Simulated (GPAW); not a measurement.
Consider CSO (R3m).

```cif
data_structure
_symmetry_space_group_name_H-M 'P 1'
_symmetry_Int_Tables_number 1
_cell_length_a 4.3083
_cell_length_b 4.3083
_cell_length_c 4.3083
_cell_angle_alpha 99.736
_cell_angle_beta 99.736
_cell_angle_gamma 99.736
_cell_volume 76.06
loop_
_atom_site_label
_atom_site_type_symbol
_atom_site_fract_x
_atom_site_fract_y
_atom_site_fract_z
_atom_site_occupancy
S1 S 0.54100 0.54100 0.54100 1
O2 O 0.99149 0.99149 0.99149 1
C3 C 0.79770 0.79770 0.79770 1
```

Absorber: atom 1, with 1 C at 1.56 Å (terminal, site symmetry 3m). Method: GPAW, LDA, full core hole (charged cell), 6-atom cell with 5.6 Å between holes, 5×5×5 k points, dipole transitions, Gaussian full width 0.9 eV up to 4 eV, rising linearly to 3.5 eV at 25 eV.

Q: What does the S K edge look like?

Main maxima up to 24 eV above the zero (height): 0.0 eV (4.12), 1.6 eV (5.30), 7.1 eV (1.21) and 23.9 eV (1.48). A K edge sees empty p states on the absorber. The total-energy difference plus the lowest empty eigenvalue puts the zero at 2475.52 eV. One term is added: -16.82 eV, since the hole is spin-paired here and a spin-polarised one costs that much less in the free atom (computed apart). The photon energy is then 2458.70 eV. The functional and the charged cell's background leave an error in such absolute values: in the free atom LDA prices this hole 9.1 eV below PBE (computed apart), and PBE is itself good to a few eV.

The S K spectrum (energy from the lowest empty level; intensity scaled to a mean of 1 over the first 20 eV; polarised curves are means over the symmetry-equivalent atoms):

```tsv
E (eV)	isotropic	ε ⊥ c	ε ∥ c
-2.0	0.00	0.00	0.00
-1.5	0.00	0.00	0.00
-1.0	0.10	0.16	0.00
-0.5	1.53	2.30	0.01
0.0	4.12	6.16	0.02
0.5	2.12	3.02	0.30
1.0	1.74	0.29	4.65
1.5	5.08	0.05	15.13
2.0	3.30	0.03	9.85
2.5	0.54	0.04	1.55
3.0	0.31	0.10	0.73
3.5	0.29	0.13	0.62
4.0	0.33	0.25	0.47
4.5	0.38	0.35	0.44
5.0	0.44	0.37	0.58
5.5	0.52	0.47	0.61
6.0	0.76	0.81	0.64
6.5	1.07	1.24	0.74
7.0	1.21	1.37	0.88
7.5	1.17	1.22	1.08
8.0	1.02	0.99	1.07
8.5	0.82	0.78	0.91
9.0	0.74	0.64	0.93
9.5	0.70	0.54	1.01
10.0	0.63	0.49	0.92
10.5	0.59	0.49	0.80
11.0	0.59	0.51	0.74
11.5	0.59	0.51	0.73
12.0	0.60	0.52	0.76
12.5	0.66	0.57	0.82
13.0	0.73	0.66	0.87
13.5	0.79	0.74	0.89
14.0	0.82	0.78	0.88
14.5	0.81	0.79	0.85
15.0	0.79	0.79	0.80
15.5	0.78	0.80	0.74
16.0	0.79	0.84	0.68
16.5	0.81	0.90	0.63
17.0	0.83	0.95	0.60
17.5	0.85	0.98	0.59
18.0	0.86	0.97	0.62
18.5	0.86	0.95	0.69
19.0	0.88	0.92	0.80
19.5	0.92	0.92	0.93
20.0	0.98	0.93	1.07
20.5	1.05	0.97	1.21
21.0	1.13	1.01	1.36
21.5	1.21	1.06	1.50
22.0	1.29	1.12	1.63
22.5	1.36	1.17	1.75
23.0	1.43	1.22	1.85
23.5	1.47	1.25	1.92
24.0	1.48	1.25	1.95
24.5	1.46	1.23	1.94
25.0	1.41	1.18	1.88
25.5	1.33	1.10	1.79
26.0	1.23	1.02	1.66
26.5	1.12	0.93	1.51
27.0	1.01	0.84	1.36
27.5	0.91	0.77	1.20
28.0	0.82	0.71	1.06
28.5	0.75	0.66	0.93
29.0	0.69	0.62	0.82
29.5	0.65	0.60	0.73
30.0	0.62	0.60	0.66
30.5	0.60	0.60	0.60
31.0	0.60	0.62	0.55
31.5	0.61	0.66	0.53
32.0	0.64	0.70	0.52
```

The holes are only 5.6 Å apart, so the shape is probably not converged with cell size; no larger cell was run here. The mesh is coarse (0.24 Å⁻¹ between points), so small maxima may be mesh ripples. Lifetime broadening is put in by hand, and intensities beyond about 20 eV depend on it and on the partial waves. The structure is a computed Materials Project entry and may be a hypothetical form.

Run times and hardware (GPAW, LDA, CSO, cutoff 500 eV), all on 4 MPI ranks of Arm Neoverse V2, shared host:

| run | atoms | k-mesh | spectrum's k-mesh | empty bands | core hole | wall time |
| --- | --- | --- | --- | --- | --- | --- |
| SCF | 3 | 6×6×6 | – | – | – | 8.3 s |
| core-level spectrum | 6 | 4×4×4 | 5×5×5 | 93 | FCH | 82 s |

[Banner, clock and machine lines of the logs are left out without a mark of their own.]

[Logs are printed without paths, hosts, clocks, repeated set-up lines and the standing remarks that a program may print on its own settings, such as how far it seeks lower states.]

[Hosts, paths, dates, database ids (printed as entryN), source tags and the programs' standing remarks are cut or masked in the printed files.]

[Lists of maxima count a maximum above −3 eV only where it reaches 4 % of the highest in the window and stands out from its surroundings by 2 % of it (1.5 % where it reaches 55 %); shoulders and weaker maxima are passed over, and of the rest the first, up to two pre-edge ones and the few strongest are named.]
